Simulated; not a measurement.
# From PBEsol to G0W0: HfS3 (layers cut from the bulk crystal)

How far does one-shot GW move the PBEsol gap of HfS3 (layers cut from the bulk crystal)?

Program: an electronic-structure code. Level of theory: PBEsol, then G0W0 on it, plane waves, PAW. Results are calculated unless marked as measured.

## 1. Starting point

The cell holds 8 atoms: 6 S and 2 Hf. Cell: a = 5.134 Å, b = 3.599 Å, c = 38.900 Å, α = 90.0°, β = 90.0°, γ = 90.0°. It derives from HfS3. Vacuum lies along c.

The start is a generated structure, not a measured one. At the settings of the band run the largest force is still 0.07 eV/Å. Spin-orbit coupling is left out unless a step names it. The Coulomb interaction is cut off across the vacuum.

The logs state that the PAW files were generated under PBE.

## 2. Relaxing the structure

The structure is relaxed first.

This step: DFT, PBEsol-D3(BJ), plane waves, PAW; PAW set soft_1.

The input, input.yaml:

```yaml
crystal:
  lattice:
    - [5.1340115123, 0.0, 0.0]
    - [0.0, 3.59888445, 0.0]
    - [0.0, 0.0, 38.9]
  atoms:
    - { symbol: S, position: [0.47284255, 0.75, 0.424772161] }
    - { symbol: S, position: [0.87569681, 0.75, 0.4248039952] }
    - { symbol: Hf, position: [0.67434611, 0.25, 0.4646330187] }
    - { symbol: S, position: [0.1742724, 0.25, 0.4878727003] }
    - { symbol: S, position: [0.67448655, 0.75, 0.5121272997] }
    - { symbol: Hf, position: [0.17441284, 0.75, 0.5353669813] }
    - { symbol: S, position: [0.97306214, 0.25, 0.5751960048] }
    - { symbol: S, position: [0.3759164, 0.25, 0.575227839] }
  periodic: [true, true, false]
kpoints:
  mp_grid: { grid: [4, 6, 1] }
hamiltonian:
  xc: pbesol
  dispersion: d3bj
  pseudopotentials: { kind: paw, paw: { folder: soft_1 }, xc_functional: pbe }
scf:
  occupations: { method: fermi_dirac, width: 0.02 }
relax:
  f_tol: 0.01
  max_steps: 100
  cell: {}
output:
  write_density: true
  write_potential: true
  elf: true
  volumetric_format: npy
```

Run with:

```
$ dft run input.yaml --threads 4 --pin off --max-ram 17510MiB --backend cpu --events-out ev --progress --plain --runs-dir out
```

Numbers of over 12 decimals in the logs are rounded to 6 here.

What it wrote:

```text
Engine: dft, x86_64-unknown-linux-gnu
Pseudopotentials: kind: paw
Pseudopotential: S, paw, valence charge 6, recommended cutoff 420 eV (normal), soft_1/S.paw
Pseudopotential: Hf, paw, valence charge 26, recommended cutoff 420 eV (normal), soft_1/Hf.paw
Functional definition: PBEsol
  exchange = pbesol_x
  correlation = pbesol_c
Crystal: 8 atoms, lattice volume = 718.744 Å³
Basis set: ecut = 420 eV, 14007 PW (Γ), exchange–correlation on 72×50×540 points (8 copies of the dense FFT grid, shifted against one another)
Bands: 53, of which v1, the nominal top of the filled ones, is band 44 counted from 1 (43 counted from 0)
Symmetry: 4 space group operations
Space group: P21/m (ITA 11), of the structure as read, at distance tolerance 9.0e-5 Å
k-points: 12 of 24
Non-local potential: S, projectors of the file, l = 0: 2, l = 1: 2, l = 2: 1
Non-local potential: Hf, projectors of the file, l = 0: 3, l = 1: 2, l = 2: 2, l = 3: 3
PAW form: soft (Blöchl's): semilocal exchange-correlation on the pseudo side does not see the compensation charge
PAW frozen core: S, regenerated for the run's functional, and the local potential with it (the file was generated under x = pbe(κ = 0.804, μ = 0.219515), c = pbe(β = 0.066725))
PAW frozen core: Hf, regenerated for the run's functional, and the local potential with it (the file was generated under x = pbe(κ = 0.804, μ = 0.219515), c = pbe(β = 0.066725))
PAW one-centre angular grid: S, 110 points (default); XC on 64 Gauss nodes
PAW one-centre angular grid: Hf, 590 points (default); XC on 64 Gauss nodes
Initial density: superposition of atomic densities (neutral atoms: chi_scale 0, normalization atom)
Initial wavefunctions: pseudopotential atomic-orbital guess
Functional: x = pbesol(κ = 0.804, μ = 0.123457), c = pbesol(β = 0.046)
SCF iter   1: F=—  HF=-36520.123279 eV  |F-HF|=—  |Δ(HF+E_count)|=         —  Δρ=2.18e-2  dr2=4.48e0  ethr=3.10e-3  ⟨swp⟩=13.3  Hψ=4013  notcnv=0
preconditioner: auto → Resta (q_TF=auto, 1.923 Å⁻¹)  ε∞=2.1  [insulator: Δε(μ)=1.467 eV  Ē_g=11.286 eV  σ=0.020 eV  W_gap=1.00  n_scr=78 (ndim 8)  ℏωp=11.8 eV  f_vac=0.752  D(μ)=0.00/eV (n_scr^D=0)  ε∞_Penn≈2.1  vacuum switching on, ρ_ref=9.2e-3 e/Å³]
SCF iter   2: F=—  HF=-36518.850484 eV  |F-HF|=—  |Δ(HF+E_count)|=    1.27e0  Δρ=9.10e-3  dr2=4.22e-1  ethr=3.10e-3  ⟨swp⟩=4.5  Hψ=1607  notcnv=0  defer=32
SCF iter   3: F=—  HF=-36518.763573 eV  |F-HF|=—  |Δ(HF+E_count)|=   8.69e-2  Δρ=4.00e-3  dr2=9.09e-2  ethr=4.80e-4  ⟨swp⟩=3.2  Hψ=1467  notcnv=0  defer=32
SCF iter   4: F=—  HF=-36518.749809 eV  |F-HF|=—  |Δ(HF+E_count)|=   1.38e-2  Δρ=1.43e-3  dr2=1.86e-2  ethr=1.03e-4  ⟨swp⟩=3.8  Hψ=1434  notcnv=0  defer=32
SCF iter   5: F=—  HF=-36518.748136 eV  |F-HF|=—  |Δ(HF+E_count)|=   1.67e-3  Δρ=4.99e-4  dr2=7.38e-3  ethr=2.11e-5  ⟨swp⟩=4.0  Hψ=1561  notcnv=0  defer=32
SCF iter   6: F=—  HF=-36518.747165 eV  |F-HF|=—  |Δ(HF+E_count)|=   9.70e-4  Δρ=1.51e-4  dr2=1.24e-4  ethr=8.39e-6  ⟨swp⟩=2.6  Hψ=983  notcnv=0  defer=32
SCF iter   7: F=—  HF=-36518.747270 eV  |F-HF|=—  |Δ(HF+E_count)|=   1.05e-4  Δρ=5.91e-5  dr2=1.92e-5  ethr=1.41e-7  ⟨swp⟩=3.1  Hψ=1545  notcnv=0  defer=32
SCF iter   8: F=—  HF=-36518.747088 eV  |F-HF|=—  |Δ(HF+E_count)|=   1.82e-4  Δρ=2.69e-5  dr2=3.85e-6  ethr=2.19e-8  ⟨swp⟩=2.2  Hψ=1172  notcnv=0  defer=32
SCF iter   9: F=—  HF=-36518.747093 eV  |F-HF|=—  |Δ(HF+E_count)|=   4.60e-6  Δρ=6.06e-6  dr2=4.18e-7  ethr=4.37e-9  ⟨swp⟩=3.8  Hψ=1567  notcnv=0  defer=32
SCF iter  10: F=-36518.747093 eV  HF=-36518.747093 eV  |F-HF|=6.89e-9  |Δ(HF+E_count)|=   5.03e-9  Δρ=1.07e-6  dr2=9.44e-9  ethr=1.14e-10  ⟨swp⟩=15.0  Hψ=6889  notcnv=0
SCF 1 converged in 10 iterations: F = -36518.747093 eV  dr2 = 9.44e-9
  greatest PAW one-centre occupation: 0.998 electrons in one spin orbital (limit 2), on the Hf atom at site 5 (counted from 0), in its partial waves of l = 3
relax step   1: F+E_penalty+E_count = -36518.74709267 eV  Δ(F+E_penalty+E_count) = +0.000e0 eV  max|allowed force component| = 3.336e-1 eV/Å  Δτ_max = 0.0000 Å  P = -3.056 N/m  Ω = 718.744 Å³  fix = [c, alpha, beta]  reactions: c -0.000 N/m; beta -0.000 N/m/rad  (10 SCF iters, dr2 threshold 1.00e-7 eV, accepted)
[...]
relax step   2: F+E_penalty+E_count = -36518.67118441 eV  Δ(F+E_penalty+E_count) = +7.591e-2 eV  max|allowed force component| = 6.290e-1 eV/Å  Δτ_max = 0.1419 Å  P = +2.177 N/m  Ω = 687.530 Å³  energy of the carried Pulay correction = +1.648e-3 eV  fix = [c, alpha, beta]  (8 SCF iters, dr2 threshold 8.00e-7 eV, rejected (line search))
[...]
relax step   3: F+E_penalty+E_count = -36518.85274756 eV  Δ(F+E_penalty+E_count) = -1.057e-1 eV  max|allowed force component| = 9.290e-2 eV/Å  Δτ_max = 0.0329 Å  P = -0.806 N/m  Ω = 695.966 Å³  energy of the carried Pulay correction = +1.195e-3 eV  fix = [c, alpha, beta]  reactions: c -0.000 N/m; beta -0.000 N/m/rad  (11 SCF iters, accepted)
[...]
relax step   4: F+E_penalty+E_count = -36518.86242612 eV  Δ(F+E_penalty+E_count) = -9.679e-3 eV  max|allowed force component| = 2.771e-2 eV/Å  Δτ_max = 0.0141 Å  P = +0.149 N/m  Ω = 686.608 Å³  energy of the carried Pulay correction = +1.698e-3 eV  fix = [c, alpha, beta]  reactions: c +0.000 N/m; beta +0.000 N/m/rad  (6 SCF iters, dr2 threshold 8.00e-7 eV, accepted)
[...]
relax step   5: F+E_penalty+E_count = -36518.86258304 eV  Δ(F+E_penalty+E_count) = -1.569e-4 eV  max|allowed force component| = 1.463e-2 eV/Å  Δτ_max = 0.0020 Å  P = -0.026 N/m  Ω = 687.050 Å³  energy of the carried Pulay correction = +1.674e-3 eV  fix = [c, alpha, beta]  reactions: c -0.000 N/m; beta -0.000 N/m/rad  (5 SCF iters, dr2 threshold 5.37e-8 eV, accepted)
[...]
relax step   6: F+E_penalty+E_count = -36518.86260780 eV  Δ(F+E_penalty+E_count) = -2.476e-5 eV  max|allowed force component| = 5.203e-4 eV/Å  Δτ_max = 0.0010 Å  P = +0.002 N/m  Ω = 687.138 Å³  energy of the carried Pulay correction = +1.669e-3 eV  fix = [c, alpha, beta]  reactions: c +0.000 N/m; beta +0.000 N/m/rad  (5 SCF iters, dr2 threshold 1.34e-8 eV, accepted)
[...]
relax step   7: F+E_penalty+E_count = -36518.86114463 eV  Δ(F+E_penalty+E_count) = +1.463e-3 eV  max|allowed force component| = 8.208e-4 eV/Å  Δτ_max = 0.0000 Å  P = -0.003 N/m  Ω = 687.138 Å³  fix = [c, alpha, beta]  reactions: c -0.000 N/m; beta -0.000 N/m/rad  stress off target by 5.77e-3 N/m on what of the cell is left free  SCF on the basis re-selected at this cell (its energy is not comparable with the rows above)  (8 SCF iters)
basis re-selected at this cell: Δ(F+E_penalty+E_count) = +1.463e-3 eV, ΔP = -0.005 N/m vs the last step (what re-selecting the basis moved, of the pressure what is left beyond the Pulay correction that the steps carried, after the strain that the cell walked since its last selection, with what the two solves' SCF thresholds leave and, on support functions, any second-order correction that the steps lacked; it is no measure of the basis error at this ecutwfc). The dense FFT grid was sized anew with the basis: this SCF ran on 36×24×270 points, the steps before it on 36×25×270, so part of this shift can come from that change (see relax.cell in the input reference). [rest of the remark cut]
SCF converged after 8 iterations
Free energy (F): -36518.861145 eV
Harris-Foulkes:  -36518.861145 eV  (|F-HF|=7.28e-11)
Internal energy: -36518.861145 eV  (E = F + TS)
E sigma→0 (E₀):  -36518.861145 eV
Fermi energy:    -5.379626 eV
--- Per-component energies (eV) ---
  E_band       = -1687.097134
  E_kinetic    = 1451.764040
  E_local      = -314891.401732  (includes V_loc(G=0)·N_el)
  E_nonlocal   = 343.773870
  E_hartree    = 156298.516158
  E_xc         = -1058.479228
  E_vxc        = -1006.454259  (∫ρ·V_xc dr)
  E_paw        = -18706.681526  (= ΣΔE_a)
  E_vpaw       = -181.811195  (= ΣTr[D̂ρ^β])
  E_aug_tail   = 0.000183  (compensation charges beyond the density's cutoff)
  E_ewald      = 140042.739958
  E_disp       = -1.966676  (pairwise vdW)
  E_core_change = 2.873809  (= ΣΔE_core)
  E_smearing   = -0.000000  (= −TS)
  E_closure    = -0.000000  (closes the sum)
  Σ components = -36518.861145   (vs F -36518.861145, Δ=0.00e0)
--- Forces (eV/Å), atoms counted from 1 ---
  atom   1  S     -0.00082085    -0.00000000    -0.00012357
  atom   2  S      0.00079016     0.00000000    -0.00038552
  atom   3  Hf     0.00001279     0.00000000     0.00027835
  atom   4  S     -0.00000244     0.00000000    -0.00011007
  atom   5  S      0.00000244    -0.00000000     0.00011007
  atom   6  Hf    -0.00001279     0.00000000    -0.00027835
  atom   7  S     -0.00079016    -0.00000000     0.00038552
  atom   8  S      0.00082085     0.00000000     0.00012357
  max |Σ_I F_I| component: 1.08e-19 eV/Å
--- 2D stress c σ (N/m, compression-positive) ---
       -0.005769      -0.000000       0.000000
       -0.000000      -0.000841       0.000000
        0.000000       0.000000      -0.000000
  P = ½ c Tr σ = -0.0033 N/m
--- Band table (eV; the first three rows and the last of 12) ---
  k-point 0: bands = [... 40 lower, -6.2825, -6.1428, -5.9533, -5.8994, -4.9466, -4.1283, -2.0009, -1.8961 (-1.8961°), ... 5 higher]
  k-point 1: bands = [... 40 lower, -6.6839, -6.5787, -6.3591, -6.3377, -4.0188, -3.3435, -2.0302, -1.8884, ... 5 higher]
  k-point 2: bands = [... 40 lower, -7.4895, -7.4302, -6.6544, -6.6510, -2.6158, -2.5382, -1.9831, -1.7095, ... 5 higher]
  k-point 11: bands = [... 40 lower, -7.5739, -7.5739, -7.0236, -7.0236, -4.4467, -4.4467, -2.2655, -2.2655, ... 5 higher]
  ° read free of the cell's end (the report's vacuum.weakly_bound_levels)
--- Relaxed structure (6 steps of the walk, 5 accepted, 1 SCFs on fresh bases) ---
  F+E_penalty+E_count = -36518.86114463 eV   max|allowed force component| = 8.208e-4 eV/Å   (the final SCF, on the basis selected at the relaxed cell)
  cell:  # Å, volume = 687.1376 Å³
    - [4.991765, 0, 0]
    - [0, 3.538669, 0]
    - [0, 0, 38.9]
  atoms:
    - { symbol: S, position: [0.464825, 0.75, 0.425159] }
    - { symbol: S, position: [0.883980, 0.75, 0.425166] }
    - { symbol: Hf, position: [0.674379, 0.250000, 0.464726] }
    - { symbol: S, position: [0.174381, 0.250000, 0.487609] }
    - { symbol: S, position: [0.674378, 0.75, 0.512391] }
    - { symbol: Hf, position: [0.174380, 0.75, 0.535274] }
    - { symbol: S, position: [0.964779, 0.250000, 0.574834] }
    - { symbol: S, position: [0.383934, 0.250000, 0.574841] }
```

Run time: 42 s. Hardware: 4 threads of Intel Xeon 6975P-C (Granite Rapids), shared host; peak memory 1.4 GiB; 2.5 min of CPU time.

Relaxation path:

```csv
step,energy less that of the first step (eV),largest force component (eV/Å),volume (Å³)
1,0.0000,0.3336,718.74
2,0.0759,0.6290,687.53
3,-0.1057,0.0929,695.97
4,-0.1153,0.0277,686.61
5,-0.1155,0.0146,687.05
6,-0.1155,0.0005,687.14
7*,-0.1141,0.0008,687.14
```

Relaxation steps marked * repeat the geometry before them on a plane-wave basis chosen anew for their cell, so energy and pressure can jump there. Relaxation step 2 was tried and not accepted.

The run keeps the 4 symmetry operations that it works with, so distortions that break them were not tested.

```csv
cell as run,before,after,change
a (Å),5.134,4.992,-2.8 %
b (Å),3.599,3.539,-1.7 %
```

The atoms that moved most (Å, along periodic axes as changes of fractional coordinates times the final cell, across vacuum about the mean position):

```
atom      dx     dy      dz  length
  S7  -0.041  0.000  -0.014   0.044
  S2   0.041  0.000   0.014   0.044
  S8   0.040  0.000  -0.015   0.043
  S1  -0.040  0.000   0.015   0.043
  S5  -0.001  0.000   0.010   0.010
  S4   0.001  0.000  -0.010   0.010
```

Final coordinates:

```cif
data_structure
_symmetry_space_group_name_H-M 'P 1'
_symmetry_Int_Tables_number 1
_cell_length_a 4.9918
_cell_length_b 3.5387
_cell_length_c 38.9000
_cell_angle_alpha 90.000
_cell_angle_beta 90.000
_cell_angle_gamma 90.000
_cell_volume 687.14
loop_
_atom_site_label
_atom_site_type_symbol
_atom_site_fract_x
_atom_site_fract_y
_atom_site_fract_z
_atom_site_occupancy
S1 S 0.46482 0.75000 0.42516 1
S2 S 0.88398 0.75000 0.42517 1
Hf3 Hf 0.67438 0.25000 0.46473 1
S4 S 0.17438 0.25000 0.48761 1
S5 S 0.67438 0.75000 0.51239 1
Hf6 Hf 0.17438 0.75000 0.53527 1
S7 S 0.96478 0.25000 0.57483 1
S8 S 0.38393 0.25000 0.57484 1
```

(Continued in part 2 of 3.)

[Paths, hosts, dates, memory and timing lines, banners, echoed tables and standing remarks are left out of the program output.]

[Logs are printed without paths, hosts, clocks, repeated set-up lines and the standing remarks that a program may print on its own settings, such as how far it seeks lower states.]

[Runs of the session that timed out or met a known fault of the program may be left out.]

[Cells called generated may have been cut or substituted from an entry of the Crystallography Open Database or the Materials Project.]

[Hosts, paths, dates, database ids (printed as entryN), source tags and the programs' standing remarks are cut or masked in the printed files.]
